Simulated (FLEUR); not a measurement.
# EuS: parallel and opposed starts, part 2 of 3

Aim: find out whether EuS carries moments, and which collinear order costs least.

FLEUR MaX-R8.1; PBE with U = 6 eV on Eu f; all-electron FLAPW, Dirac cores, scalar-relativistic bands.

So far, largest spin moment in the muffin-tin sphere (μB): step 2 (run 1 (ferro +)) 6.94.

The database entry behind the starting cell differs from later determinations by our own check (0.1 to 0.3 % short, probably kX units), so it need not match the best structure at ambient conditions.

## 3. Run 2 (antiferro q=(0,1/2,1/2) +-)

Another pattern of signs weighs the neighbour shells otherwise.

This order needs a doubled cell of 4 atoms. The mesh is halved along the doubled vector, so that both cells sample the same points. The k list default-1 (kpts.xml, not shown) is a Γ-centred 8×4×8 mesh.

inp.xml

```
<?xml version="1.0" encoding="UTF-8" standalone="no"?>
<fleurInput fleurInputVersion="0.39">
   <comment>
      EuS
   </comment>
   <calculationSetup>
      <cutoffs Kmax="3.6" Gmax="10.8" GmaxXC="10.8" numbands="0"/>
      <scfLoop itmax="120" minDistance="0.0001" maxIterBroyd="15" imix="Anderson" alpha="0.05" precondParam="0.0" spinf="2.0" sdNocoIR="T"/>
      <coreElectrons ctail="T" frcor="F" kcrel="0" coretail_lmax="0"/>
      <xcFunctional name="pbe" relativisticCorrections="F"/>
      <magnetism jspins="2"/>
      <soc l_soc="F" theta="0.0" phi="0.0" spav="F"/>
      <expertModes spex="0" secvar="F"/>
      <geometryOptimization l_f="F" forcealpha="1.0" forcemix="BFGS" epsdisp="0.00001" epsforce="0.00001"/>
      <ldaU l_linMix="F" mixParam="0.05" spinf="1.0"/>
   </calculationSetup>
   <cell>
      <bzIntegration valenceElectrons="46.0" mode="hist" fermiSmearingEnergy="0.00183747">
         <kPointListSelection listName="default-1"/>
         <xi:include xmlns:xi="http://www.w3.org/2001/XInclude" href="kpts.xml"> </xi:include>
      </bzIntegration>
      <xi:include xmlns:xi="http://www.w3.org/2001/XInclude" href="sym.xml"> </xi:include>
      <bulkLattice scale="1.0">
         <bravaisMatrix>
            <row-1>    0.0000000000000000     5.6285492621210995     5.6285492621210995</row-1>
            <row-2>   11.2570985242421990     0.0000000000000000    11.2570985242421990</row-2>
            <row-3>   11.2570985242421990     5.6285492621210995     5.6285492621210995</row-3>
         </bravaisMatrix>
      </bulkLattice>
   </cell>
   <atomSpecies>
      <species name="Europium (7.000" element="Eu" atomicNumber="63">
         <mtSphere radius="2.8" gridPoints="925" logIncrement="0.014"/>
         <atomicCutoffs lmax="10" lnonsphr="8"/>
         <electronConfig flipSpins="F">
            <coreConfig>(1s1/2) (2s1/2) (2p1/2) (2p3/2) (3s1/2) (3p1/2) (3p3/2) (4s1/2) (3d3/2) (3d5/2) (4p1/2) (4p3/2) (4d3/2) (4d5/2)</coreConfig>
            <valenceConfig>(5s1/2) (5p1/2) (5p3/2) (6s1/2) (4f5/2) (4f7/2)</valenceConfig>
            <stateOccupation state="(4f5/2)" spinUp="3.0" spinDown="0.0"/>
            <stateOccupation state="(4f7/2)" spinUp="4.0" spinDown="0.0"/>
         </electronConfig>
         <energyParameters s="6" p="6" d="5" f="4"/>
         <ldaU l="3" U="6.0" J="0.0" l_amf="F"/>
         <lo type="SCLO" l="0" n="5" eDeriv="0"/>
         <lo type="SCLO" l="1" n="5" eDeriv="0"/>
      </species>
      <species name="Europium (-7.000" element="Eu" atomicNumber="63">
         <mtSphere radius="2.8" gridPoints="925" logIncrement="0.014"/>
         <atomicCutoffs lmax="10" lnonsphr="8"/>
         <electronConfig flipSpins="F">
            <coreConfig>(1s1/2) (2s1/2) (2p1/2) (2p3/2) (3s1/2) (3p1/2) (3p3/2) (4s1/2) (3d3/2) (3d5/2) (4p1/2) (4p3/2) (4d3/2) (4d5/2)</coreConfig>
            <valenceConfig>(5s1/2) (5p1/2) (5p3/2) (6s1/2) (4f5/2) (4f7/2)</valenceConfig>
            <stateOccupation state="(4f5/2)" spinUp="0.0" spinDown="3.0"/>
            <stateOccupation state="(4f7/2)" spinUp="0.0" spinDown="4.0"/>
         </electronConfig>
         <energyParameters s="6" p="6" d="5" f="4"/>
         <ldaU l="3" U="6.0" J="0.0" l_amf="F"/>
         <lo type="SCLO" l="0" n="5" eDeriv="0"/>
         <lo type="SCLO" l="1" n="5" eDeriv="0"/>
      </species>
      <species name="Sulfur (S)" element="S" atomicNumber="16">
         <mtSphere radius="2.17" gridPoints="717" logIncrement="0.016"/>
         <atomicCutoffs lmax="8" lnonsphr="6"/>
         <electronConfig flipSpins="F">
            <coreConfig>(1s1/2) (2s1/2) (2p1/2) (2p3/2)</coreConfig>
            <valenceConfig>(3s1/2) (3p1/2) (3p3/2)</valenceConfig>
            <stateOccupation state="(3p1/2)" spinUp="0.666667" spinDown="0.666667"/>
            <stateOccupation state="(3p3/2)" spinUp="1.333333" spinDown="1.333333"/>
         </electronConfig>
         <energyParameters s="3" p="3" d="3" f="4"/>
      </species>
   </atomSpecies>
   <atomGroups>
      <atomGroup species="Europium (7.000">
         <relPos label="                   1">.0000000000 .0000000000 .0000000000</relPos>
         <force calculate="T" relaxXYZ="TTT"/>
      </atomGroup>
      <atomGroup species="Europium (-7.000">
         <relPos label="                   2">.0000000000 1.000/2.000 .0000000000</relPos>
         <force calculate="T" relaxXYZ="TTT"/>
      </atomGroup>
      <atomGroup species="Sulfur (S)">
         <relPos label="                   3">1.000/2.000 .0000000000 1.000/2.000</relPos>
         <force calculate="T" relaxXYZ="TTT"/>
      </atomGroup>
      <atomGroup species="Sulfur (S)">
         <relPos label="                   4">1.000/2.000 1.000/2.000 1.000/2.000</relPos>
         <force calculate="T" relaxXYZ="TTT"/>
      </atomGroup>
   </atomGroups>
   <output dos="F" band="F" slice="F">
      <bandDOS minEnergy="-.5*Htr" maxEnergy="0.5*Htr" sigma="0.015" storeEVData="T"/>
      <plotting iplot="0" polar="F">
         <plot TwoD="T" vec1="  1.0  0.0  0.0" vec2="  0.0  1.0  0.0" vec3="  0.0  0.0  1.0" zero="  0.0  0.0  0.0" file="plot"/>
      </plotting>
      <moessbauerParams electricFieldGradient="F" isomerShift="F" coreHyperfine="F" valenceHyperfine="F"/>
   </output>
</fleurInput>
```

crystal.txt

```
EuS
&input film=F cartesian=F /
0.00000000000  2.97850000000  2.97850000000
5.95700000000  0.00000000000  5.95700000000
5.95700000000  2.97850000000  2.97850000000
1.8897261246
1.0 1.0 1.0

4
63 0.00000000000  0.00000000000  0.00000000000 : 7.000
63 0.00000000000  0.50000000000  0.00000000000 : -7.000
16 0.50000000000  0.00000000000  0.50000000000
16 0.50000000000  0.50000000000  0.50000000000

&kpt div1=8 div2=4 div3=8 gamma=T /
```

Run with:

```
$ OMP_NUM_THREADS=1 inpgen -f crystal.txt > inpgen.log  # inp.xml is then edited as shown
$ OMP_NUM_THREADS=1 mpirun -n 4 fleur_MPI > fleur.log
```

The log of the run:

```text
[banner, memory and clock lines left out]
Welcome to FLEUR        (www.flapw.de)
      MaX-Release 8.1          (www.max-centre.eu)

 ========== k-point set info ==========
 Selected k-point list: default-1
 k-point list type: mesh
 0 x 0 x 0
 Number of k points: 80

 ------------Calculation Setup---------------------------
 Number of PE/node        :            4
 Number of OMP-threads    :            1
 k-points in parallel     :            4
 pe's per k-point         :            1
 No of k-point loops      :           20
 Eigenvalue solver        :       lapack
 Number of basis functions:          605
 Approximate size of matrices (H+S) per k-point:         0.005 GB
 Iteration:     1   Distance:       6.66400043 me/bohr^3
 Iteration:     2   Distance:       5.91685837 me/bohr^3
 Iteration:     3   Distance:       2.78998420 me/bohr^3
 Iteration:     4   Distance:       2.04930200 me/bohr^3
 Iteration:     5   Distance:       1.43280089 me/bohr^3
 Iteration:     6   Distance:       0.32453883 me/bohr^3
 Iteration:     7   Distance:       0.28589708 me/bohr^3
 Iteration:     8   Distance:       0.04770633 me/bohr^3
 Iteration:     9   Distance:       0.03434629 me/bohr^3
 Iteration:    10   Distance:       0.00928172 me/bohr^3
 Iteration:    11   Distance:       0.00411448 me/bohr^3
 Iteration:    12   Distance:       0.00099297 me/bohr^3
 Iteration:    13   Distance:       0.00065485 me/bohr^3
 Iteration:    14   Distance:       0.00046351 me/bohr^3
 Iteration:    15   Distance:       0.00005341 me/bohr^3

 ********************************************************************
 Run finished successfully
 Stop message:
   all done
 ********************************************************************

--- out.xml (last complete iteration) ---
<iteration numberForCurrentRun="   15" overallNumber="   15">
         [... left out ...]
         <bandgap value="1.0893619198" units="eV"/>
         <sumValenceSingleParticleEnergies value="-5.7001993920" units="Htr"/>
         <FermiEnergy value="0.2232321536" units="Htr"/>
         <valenceDensity>
            <mtCharges spin="1">
               <mtCharge atomType="1" total="11.0482016" s="1.0411648" p="2.9366233" d="0.1771152" f="6.8901851"/>
               <mtCharge atomType="2" total="4.1102364" s="1.0333943" p="2.9084910" d="0.1459043" f="0.0193140"/>
               <mtCharge atomType="3" total="2.2520525" s="0.7500192" p="1.4957300" d="0.0054272" f="0.0006956"/>
               <mtCharge atomType="4" total="2.2306773" s="0.7480674" p="1.4744551" d="0.0070734" f="0.0008574"/>
            </mtCharges>
            <mtCharges spin="2">
               <mtCharge atomType="1" total="4.1102364" s="1.0333943" p="2.9084910" d="0.1459043" f="0.0193140"/>
               <mtCharge atomType="2" total="11.0482016" s="1.0411648" p="2.9366233" d="0.1771152" f="6.8901851"/>
               <mtCharge atomType="3" total="2.2306773" s="0.7480674" p="1.4744551" d="0.0070734" f="0.0008574"/>
               <mtCharge atomType="4" total="2.2520525" s="0.7500192" p="1.4957300" d="0.0054272" f="0.0006956"/>
            </mtCharges>
            <spinDependentCharge spin="1" total="23.0000000" interstitial="3.3588322" mtSpheres="19.6411678"/>
            <spinDependentCharge spin="2" total="23.0000000" interstitial="3.3588322" mtSpheres="19.6411678"/>
            <totalCharge value="46.0000000000"/>
         </valenceDensity>
         [... left out ...]
         <magneticMomentsInMTSpheres units="muBohr">
            <globalMagMoment atomType="1" vec="0.00000   0.00000   6.93797"/>
            <localMagMoment atomType="1" vec="0.00000   0.00000   6.93797"/>
            <globalMagMoment atomType="2" vec="0.00000   0.00000  -6.93797"/>
            <localMagMoment atomType="2" vec="0.00000   0.00000  -6.93797"/>
            <globalMagMoment atomType="3" vec="0.00000   0.00000   0.02138"/>
            <localMagMoment atomType="3" vec="0.00000   0.00000   0.02138"/>
            <globalMagMoment atomType="4" vec="0.00000   0.00000  -0.02138"/>
            <localMagMoment atomType="4" vec="0.00000   0.00000  -0.02138"/>
         </magneticMomentsInMTSpheres>
         [... left out ...]
         <totalEnergy value="   -22503.6547181897" units="Htr">
            <sumOfEigenvalues value="   -13793.5261270267">
               <coreElectrons value="-13787.8259276348"/>
               <valenceElectrons value="-5.7001993920"/>
            </sumOfEigenvalues>
            <densityCoulombPotentialIntegral value="-37493.1764052225"/>
            <densityEffectivePotentialIntegral value="-38196.8008855674"/>
            <chargeDenXCDenIntegral value="-538.9223280196"/>
            <FockExchangeEnergyValence value="0.0000000000"/>
            <FockExchangeEnergyCore value="0.0000000000"/>
         [... left out ...]
            <dftUCorrection value="-1.4954426050"/>
            <tkbTimesEntropy value="0.0000000000"/>
            <freeEnergy value="-22503.6547181897"/>
            <extrapolationTo0K value="-22503.6547181897"/>
         </totalEnergy>
         [... left out ...]
         <ldaUDensityMatrixConvergence>
            <distance spin="1" distance="0.000001"/>
            <distance spin="2" distance="0.000001"/>
         </ldaUDensityMatrixConvergence>
         <densityConvergence units="me/bohr^3">
            <chargeDensity spin="1" distance="0.0000282189"/>
            <chargeDensity spin="2" distance="0.0000282189"/>
            <overallChargeDensity distance="0.0000534053"/>
            <spinDensity distance="0.0000182513"/>
         </densityConvergence>
      </iteration>
```

Wall time 1.7 min (4 MPI ranks of Intel Xeon Platinum 8488C (Sapphire Rapids), shared host); peak memory 0.51 GiB; 6.8 min of CPU time.

Spin moment in the muffin-tin sphere by atom:

```tsv
atom	spin moment in the muffin-tin sphere (μB)
Eu1	6.94
Eu2	-6.94
S3	0.02
S4	-0.02
```

Numbers from this step:

| Property | Result |
| --- | --- |
| free energy | -612355.6405 eV |
| program's band gap on this mesh (in a metal only a level spacing) | 1.089 eV |
| magnetization | 0 μB |
| final state | antiferromagnetic |

It lies 5.60 meV a seeded atom over the first start, and its largest moment is 6.94 μB against 6.94 μB.

## 4. Order 3, typed as antiferro q=(0,0,1/2) +-

Reversing part of the moments tests the sign of the couplings between them.

The cell is doubled to 4 atoms to hold this order. The mesh is halved along the doubled vector, so that both cells sample the same points. The k list default-1 (kpts.xml, not shown) is a Γ-centred 8×8×4 mesh.

inp.xml: that of step 3 with these lines changed.

```diff
@@ -25,4 +25,4 @@
             <row-1>    0.0000000000000000     5.6285492621210995     5.6285492621210995</row-1>
-            <row-2>   11.2570985242421990     0.0000000000000000    11.2570985242421990</row-2>
-            <row-3>   11.2570985242421990     5.6285492621210995     5.6285492621210995</row-3>
+            <row-2>    5.6285492621210995     0.0000000000000000     5.6285492621210995</row-2>
+            <row-3>   11.2570985242421990    11.2570985242421990     0.0000000000000000</row-3>
          </bravaisMatrix>
@@ -77,3 +77,3 @@
       <atomGroup species="Europium (-7.000">
-         <relPos label="                   2">.0000000000 1.000/2.000 .0000000000</relPos>
+         <relPos label="                   2">.0000000000 .0000000000 1.000/2.000</relPos>
          <force calculate="T" relaxXYZ="TTT"/>
@@ -81,7 +81,4 @@
       <atomGroup species="Sulfur (S)">
-         <relPos label="                   3">1.000/2.000 .0000000000 1.000/2.000</relPos>
-         <force calculate="T" relaxXYZ="TTT"/>
-      </atomGroup>
-      <atomGroup species="Sulfur (S)">
-         <relPos label="                   4">1.000/2.000 1.000/2.000 1.000/2.000</relPos>
+         <relPos label="                   3">1.000/2.000 1.000/2.000 1.000/4.000</relPos>
+         <relPos label="                   4">1.000/2.000 1.000/2.000 -1.000/4.000</relPos>
          <force calculate="T" relaxXYZ="TTT"/>
```

crystal.txt

```
EuS
&input film=F cartesian=F /
0.00000000000  2.97850000000  2.97850000000
2.97850000000  0.00000000000  2.97850000000
5.95700000000  5.95700000000  0.00000000000
1.8897261246
1.0 1.0 1.0

4
63 0.00000000000  0.00000000000  0.00000000000 : 7.000
63 0.00000000000  0.00000000000  0.50000000000 : -7.000
16 0.50000000000  0.50000000000  0.25000000000
16 0.50000000000  0.50000000000  0.75000000000

&kpt div1=8 div2=8 div3=4 gamma=T /
```

The log of the run:

```text
[banner, memory and clock lines left out]
Welcome to FLEUR        (www.flapw.de)
      MaX-Release 8.1          (www.max-centre.eu)

 ========== k-point set info ==========
 Selected k-point list: default-1
 k-point list type: mesh
 0 x 0 x 0
 Number of k points: 80

 [... set-up left out ...]
 Iteration:     1   Distance:       6.65848619 me/bohr^3
 Iteration:     2   Distance:       5.91280584 me/bohr^3
 Iteration:     3   Distance:       2.78729924 me/bohr^3
 Iteration:     4   Distance:       2.03835090 me/bohr^3
 Iteration:     5   Distance:       1.42833997 me/bohr^3
[...]
[... left out ...]
            <freeEnergy value="-22503.6549658388"/>
            <extrapolationTo0K value="-22503.6549658388"/>
         </totalEnergy>
         [... left out ...]
         <ldaUDensityMatrixConvergence>
            <distance spin="1" distance="0.000001"/>
            <distance spin="2" distance="0.000001"/>
         </ldaUDensityMatrixConvergence>
         <densityConvergence units="me/bohr^3">
            <chargeDensity spin="1" distance="0.0000245619"/>
            <chargeDensity spin="2" distance="0.0000245696"/>
            <overallChargeDensity distance="0.0000475197"/>
            <spinDensity distance="0.0000124817"/>
         </densityConvergence>
      </iteration>
```

Wall time 87 s (4 MPI ranks); peak memory 0.49 GiB.

Spin moment in the muffin-tin sphere by atom:

```tsv
atom	spin moment in the muffin-tin sphere (μB)
Eu1	6.95
Eu2	-6.95
S3	0.00
S4	0.00
```

This step gave:

```yaml
free_energy: -612355.6472 eV
program_s_band_gap_on_this_mesh_in_a_metal_only_a_level_spacing: 1.189 eV
magnetization: 0 μB
final_state: antiferromagnetic
```

It lies 2.23 meV a seeded atom over the first start, and its largest moment is 6.95 μB against 6.94 μB.

(Part 2 of 3 ends here.)

[Logs and program files are shortened in this print: banners, set-up blocks, solver, clock and traceback lines can be left out without a mark of their own.]

[Logs are printed without paths, hosts, clocks, repeated set-up lines and the standing remarks that a program may print on its own settings, such as how far it seeks lower states.]

[Hosts, paths, dates, database ids (printed as entryN), source tags and the programs' standing remarks are cut or masked in the printed files.]

[Where a cell is said to come from a database of computed structures, the database is the Materials Project.]
